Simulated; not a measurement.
# V_N in AlN (F-43m), charge +1, part 2 of 2

How does the lattice of AlN (F-43m) respond to V_N at charge +1, and which states lie at the filling edge? The model is a cell of 96 host atoms with 1 N taken out.

Plane-wave PAW DFT, r2SCAN; relaxation and single points of a defect supercell at fixed charge in a uniform background.

So far: The structure; Geometry, r2SCAN.

### 3. Single point on the relaxed structure

Level of this step: plane-wave PAW DFT, r2SCAN; single point of a charged defect supercell on the structure relaxed with r2SCAN; PAW set soft_1.

Defect states can disperse in a cell of this size, so the energy is taken again at a 2×2×2 shifted mesh, on the relaxed structure. This run also reports how far each state near the gap is spread.

The sampling is now a 2×2×2 shifted mesh.

File qp1.point/input.yaml:

```yaml
crystal:
  checkpoint: "../qp1.relax.run"
  host: checkpoint
total_charge: 1
basis:
  ecutwfc: 500
  xc_grid: 2
hamiltonian:
  xc: r2scan
  pseudopotentials: { kind: paw, paw: { folder: soft_1 } }
kpoints:
  mp_grid: { grid: [2, 2, 2], shift: [0.5, 0.5, 0.5] }
scf:
  occupations: { method: fermi_dirac, width: 0.01 }
  max_iter: 80
output:
  forces: true
  eigenvalues: true
  charged_corrections:
    epsilon: 4.64
    static_epsilon: 8.51
    defect_position: [0.416667, 0.5625, 0.5625]
  eigenstates: { localisation: true }
  populations: true
  band_densities: [{ bands: [v1, v1] }, { bands: [c1, c1] }]
  write_density: true
  write_potential: true
  volumetric_format: npy
checkpoint:
  read: "../qp1.relax.run"
  write: "../qp1.point.run"
  compress: false
  write_wavefunctions: false
  write_every: 100000
```

On the command line:

```console
$ dft run input.yaml --threads 4 --pin off --max-ram 15073MiB --backend cpu --events-out ev --progress --plain --runs-dir out
```

Numbers of over 12 decimals in the logs are rounded to 6 here.

Output:

```text
[...]
crystal.checkpoint: the structure is that of <dir>, a `relax` run, at its step 4: its result, under r2scan at a charge of 1 e; 95 atoms read, 0 with a starting moment; crystal.structure_sha256 for this input is
[...]
Crystal: 95 atoms, lattice volume = 1001.070 Å³
Basis set: ecut = 500 eV, 25403 PW (Γ), exchange–correlation on 144×192×192 points (8 copies of the dense FFT grid, shifted against one another)
Bands: 284, of which v1, the nominal top of the filled ones, is band 189 counted from 1 (188 counted from 0)
Symmetry: 1 space group operations
[...]
k-points: 4 of 8 (time reversal used)
[...]
Stability of the state it starts from, as read at its close in the unpolarized treatment: not read negative (Ritz values of 1 − χ₀K, real part plus size of imaginary part, from 1.0 to 1.7, by its mixing steps under no symmetry)
[...]
SCF iter   6: F=-44184.365632 eV  HF=-44184.365632 eV  |F-HF|=8.15e-10  |Δ(HF+E_count)|=   4.11e-8  Δρ=1.35e-6  dr2=1.68e-8  dr2_τ=1.75e-9  ethr=2.65e-11  ⟨swp⟩=26.8  Hψ=9107  notcnv=0
SCF 1 converged in 6 iterations: F = -44184.365632 eV  dr2 = 1.68e-8
[...]
SCF converged after 6 iterations
Free energy (F): -44184.365632 eV
[...]
Internal energy: -44184.365632 eV  (E = F + TS)
E sigma→0 (E₀):  -44184.365632 eV
Fermi energy:    9.013702 eV
[...]
--- Forces (eV/Å), atoms counted from 1 ---
  atom   1  Al     0.01793033    -0.00213134    -0.00552021
  atom   2  N     -0.01278741    -0.00060622     0.00341644
  [... 45 atoms left out ...]
  atom  48  N     -0.00705358     0.00066063     0.01269462
  [... 4 atoms left out ...]
  atom  53  Al     0.00607933    -0.00157377    -0.00117243
  atom  54  Al    -0.00703175    -0.00411558    -0.00689078
  atom  55  N     -0.01915828     0.03102807     0.04174947
  [... 4 atoms left out ...]
  atom  60  Al    -0.00409274    -0.00179107     0.00347402
  atom  61  N     -0.01948914     0.03510029     0.04004553
  [... 15 atoms left out ...]
  atom  77  N     -0.01177104     0.02530004     0.01244883
  [... 5 atoms left out ...]
  atom  83  N     -0.01298438     0.00714252     0.02216047
  atom  84  Al     0.00331904    -0.00848244    -0.00755255
  atom  85  N      0.00254911     0.00429902     0.00806419
  [... 10 atoms left out ...]
  max |Σ_I F_I| component: 2.72e-2 eV/Å
--- Charged-cell corrections in eV (Makov–Payne, q = +1.000 e, ε = 4.640 of the electrons, 8.510 with the ions) ---
[...]
E_corr1          = +0.441920  (monopole, q²α_M/2εL)
  F Makov-Payne    = n/a  (the rows are of the electrons' constant alone; dft place-levels tells what screens the charge)
[...]
--- Band table (eV) ---
[...]
[... further k-points left out ...]
--- Löwdin populations: 95 sites ---
  site symbol       q [e]
     0     Al      1.8835
     1      N      6.0425
  [... 45 atoms left out ...]
    47      N      6.0351
  [... 4 atoms left out ...]
    52     Al      2.0621
    53     Al      2.0596
    54      N      6.0350
  [... 4 atoms left out ...]
    59     Al      2.0599
    60      N      6.0350
  [... 15 atoms left out ...]
    76      N      6.0349
  [... 5 atoms left out ...]
    82      N      6.0349
    83     Al      2.0622
    84      N      6.0345
  [... 10 atoms left out ...]
  spilling = 0.007940 (of n_electrons = 378.000000)
--- Band densities, each state counted as filled ---
  window                                       electrons  max residual (eV)  cut levels
  bands: [v1, v1]                               2.000000            8.1e-10           0
  bands: [c1, c1]                               2.000000             2.3e-4           0
```

Elapsed: 2.3 min, on 4 threads of Arm Neoverse V2, shared host; peak memory 6.6 GiB.

In the SCF lines HF is the Harris–Foulkes energy and dr2 the Hartree energy of the density residual, in eV; the loop may stop once dr2 is under the threshold and the program's other checks hold. Hψ counts applications of the Hamiltonian.

Under r2SCAN at a 2×2×2 shifted mesh the largest force component on this structure is 0.04 eV/Å.

States next to the filling edge at the first k-point, on the run's own zero (eigenstates.tsv). The participation number counts the atoms that a state is spread over, of 95; bands count from 0.

```csv
spin,band,energy (eV),occupation,participation,largest share on,share
both,183,6.375,2.00,47.6,N75,0.04
both,184,6.404,2.00,52.5,N91,0.03
both,185,6.482,2.00,51.8,N10,0.03
both,186,6.565,2.00,46.3,N65,0.05
both,187,6.605,2.00,44.9,N73,0.04
both,188,7.089,2.00,13.1,Al84,0.13
both,189,10.849,0.00,59.7,Al84,0.06
both,190,11.043,0.00,20.3,Al53,0.11
both,191,11.180,0.00,20.1,Al53,0.14
both,192,11.229,0.00,12.9,Al60,0.17
both,193,11.702,0.00,86.4,Al54,0.02
```

Under r2SCAN at the first k-point of a 2×2×2 shifted mesh, the highest filled state is spread over 13 of 95 atoms, and the lowest empty one, 3.76 eV above it, is spread over 60 of 95 atoms.

Löwdin populations of the atoms near the centre, and their excess over far atoms of the same element, which can also hold differences between inequivalent host sites (the log counts sites from 0):

```csv
atom,distance from the centre (Å),electrons,excess
Al84,1.95,2.062,0.179
Al54,1.96,2.060,0.176
Al60,1.96,2.060,0.177
Al53,1.96,2.062,0.179
N85,3.07,6.034,-0.007
N61,3.07,6.035,-0.007
N55,3.07,6.035,-0.007
N77,3.08,6.035,-0.007
```

Smooth density of the highest filled band in the bc plane at fractional x = 0.417, through the centre, with atoms of N within 0.45 Å of it.

Ten steps, logarithmic in the rise over the least value, from '0' (0.00 Å⁻³) to '9' (0.12 Å⁻³), each cell a mean:
```
00012111100000000111221000000000000
00000013432000001343210000000000000
00000023565200000356531000000000000
11110012578421111258752100011100000
12221000245775322468742000122210000
00111000003676311247752000011100000
00000000012332134543332210000000000
00000000011100357887531011000000000
10110012212311468999875212312221001
43442123565662368999997622665653112
46564213578785257999999862587875322
23323211355455326899999974255355421
00100000022102322578888874123201210
00000000000000122234566653122200000
00000000000000012455322211454200000
12110000011210000258852013687300000
12221000012220001357753212466763100
00111000001110001357751011104775420
00000000000000000134542000001344420
11000000000000000111221000000012211
33100000011000000133210000010000012
46410000012100000135531000022100002
23453100001210000135521000012110000
00354210001220000134530000001110000
```
Columns run along b (12.4 Å), rows up along c (12.4 Å). Atoms in or near the plane, at fractional coordinates: N at (0.06, 0.06), N at (0.06, 0.31), N at (0.06, 0.56), N at (0.06, 0.81), N at (0.31, 0.06), N at (0.31, 0.31), N at (0.31, 0.56), N at (0.31, 0.81), N at (0.56, 0.06), N at (0.56, 0.31), N at (0.56, 0.81), N at (0.81, 0.06), N at (0.81, 0.31), N at (0.81, 0.56) and more.

Smooth density of the lowest empty band in the bc plane at fractional x = 0.417, through the centre, with atoms of N within 0.45 Å of it.

Ten steps, logarithmic in the rise over the least value, from '0' (0.000 Å⁻³) to '9' (0.057 Å⁻³), each cell a mean:
```
10012345432000111222111122220000111
00012456653100111233332212221000111
10012345664111111134433210111000000
12211233566453101245543221022100000
13331011236996311267631111123211110
11111001135886355535652000011111222
21000111222333578875222111001101122
21000011210135789998531111001222111
11100111122225789998642111321233211
12321122234643578876434431564443321
13432233445674356653467875377544331
12331134443354224445689997535422221
11111123443101222356789998641111121
00011112222100112235678887531111111
00001111011000001343356654465311000
12211111112210000257632322799620000
13331000012321122235652002588643221
21111000001110123445422112233666543
32000111100111123444321122111356654
32000011100011112233211111101234554
11100000000011111111111000000123332
13431000012210111233310000022201110
24442011013320000134431110123310000
12220133311210001112211122112210001
```
Columns run along b (12.4 Å), rows up along c (12.4 Å). Atoms in or near the plane, at fractional coordinates: N at (0.06, 0.06), N at (0.06, 0.31), N at (0.06, 0.56), N at (0.06, 0.81), N at (0.31, 0.06), N at (0.31, 0.31), N at (0.31, 0.56), N at (0.31, 0.81), N at (0.56, 0.06), N at (0.56, 0.31), N at (0.56, 0.81), N at (0.81, 0.06), N at (0.81, 0.31), N at (0.81, 0.56) and more.

Valence density in the bc plane at fractional x = 0.417, through the centre, with atoms of N within 0.45 Å of it. It is the smooth field of the valence electrons, not physical close to the nuclei.

Values in e/Å³, 13 rows by 16 columns, each cell a mean:
```
0.2 0.3 0.2 0.2 0.2 0.3 0.2 0.2 0.2 0.3 0.2 0.2 0.2 0.3 0.2 0.2
1.3 0.7 0.1 0.3 1.2 0.7 0.1 0.3 1.3 0.7 0.1 0.3 1.3 0.7 0.1 0.3
1.8 2.6 0.6 0.3 1.8 2.7 0.6 0.3 1.8 2.6 0.6 0.3 1.8 2.6 0.6 0.3
0.3 0.6 0.4 0.2 0.3 0.6 0.4 0.2 0.3 0.6 0.4 0.2 0.3 0.6 0.4 0.2
0.8 0.4 0.1 0.3 0.8 0.4 0.1 0.1 0.2 0.1 0.1 0.3 0.8 0.4 0.1 0.3
2.2 2.5 0.5 0.3 2.1 2.5 0.5 0.1 0.2 0.2 0.1 0.3 2.2 2.4 0.4 0.3
0.5 1.1 0.5 0.2 0.5 1.1 0.5 0.2 0.2 0.1 0.1 0.1 0.5 1.1 0.5 0.2
0.5 0.2 0.1 0.2 0.5 0.2 0.1 0.2 0.5 0.2 0.1 0.2 0.5 0.2 0.1 0.2
2.1 1.9 0.3 0.3 2.1 1.9 0.3 0.3 2.1 1.9 0.3 0.3 2.1 1.9 0.3 0.3
0.8 1.8 0.6 0.2 0.8 1.8 0.6 0.2 0.8 1.8 0.6 0.2 0.8 1.7 0.6 0.2
0.3 0.2 0.2 0.2 0.3 0.2 0.2 0.2 0.3 0.2 0.2 0.2 0.3 0.2 0.2 0.2
1.8 1.3 0.2 0.3 1.8 1.3 0.2 0.3 1.8 1.3 0.2 0.3 1.8 1.3 0.2 0.3
1.3 2.4 0.7 0.2 1.3 2.4 0.7 0.2 1.3 2.4 0.7 0.2 1.3 2.4 0.7 0.2
```
Columns run along b (12.4 Å), rows up along c (12.4 Å). Atoms in or near the plane, at fractional coordinates: N at (0.06, 0.06), N at (0.06, 0.31), N at (0.06, 0.56), N at (0.06, 0.81), N at (0.31, 0.06), N at (0.31, 0.31), N at (0.31, 0.56), N at (0.31, 0.81), N at (0.56, 0.06), N at (0.56, 0.31), N at (0.56, 0.81), N at (0.81, 0.06), N at (0.81, 0.31), N at (0.81, 0.56) and more.

From the caveats of place-levels on the r2SCAN run of this state at a 2×2×2 shifted mesh, each cut to its opening words:

- charge +1: it parts from the run at its places by a charge that spreads by about 2.1 Å along one vector (1.3 Å or more is wide), by its potential at epsilon 4.64, taken [...]

### 4. Results

- charge: +1
- total moment: none, the run has no spin polarisation
- energy gained in the first finished relaxation of this state as set up: 2.53 eV, from the randomly displaced start
- largest displacement from the ideal sites: 0.07 Å
- atoms nearest to the centre: Al 1.95, Al 1.96, Al 1.96, Al 1.96, N 3.07, N 3.07, N 3.07, N 3.08, N 3.08, N 3.08, N 3.08, N 3.08, N 3.08, N 3.09 Å
- highest filled state at the first k-point: spread over 13 of 95 atoms
- lowest empty state at the first k-point: 3.76 eV above it, spread over 60 of 95 atoms

At charge +1 the cell relaxes by 2.53 eV from its start (a figure that depends in part on that start) in its first finished relaxation; after the last one (r2SCAN) atoms stand up to 0.07 Å from the ideal sites; at the first k-point the highest filled state is spread over 13 of 95 atoms and the lowest empty one lies 3.76 eV above it. place-levels (r2SCAN) holds charge +1 at 0 μB, and puts (+2/+1) at 0.45 eV and (+1/0) at 3.58 eV above the valence top, with a gap of 3.93 eV. The energy fell by 2.526 eV from the randomly displaced start; against the sites as typed, Al54 ends farthest off, by 0.07 Å, once the mean shift is taken out. Against a neutral run at the same places, place-levels reads the difference in charge as wide (2.07 Å where it is widest against the cell, wide from 1.31 Å); the carrier so read can be that of either run. Limits: r2SCAN makes the gap too small and tends to spread out bound carriers.

[Logs are printed without paths, hosts, clocks, repeated set-up lines and the standing remarks that a program may print on its own settings, such as how far it seeks lower states.]

[Hosts, paths, dates, database ids (printed as entryN), source tags and the programs' standing remarks are cut or masked in the printed files.]

[A defect's name tells the site on which it was built; relaxed atoms can leave that site.]

[For some hosts the program warned that the k-mesh of the response run may be too coarse for force constants and the static dielectric constant; such warnings are not shown here.]
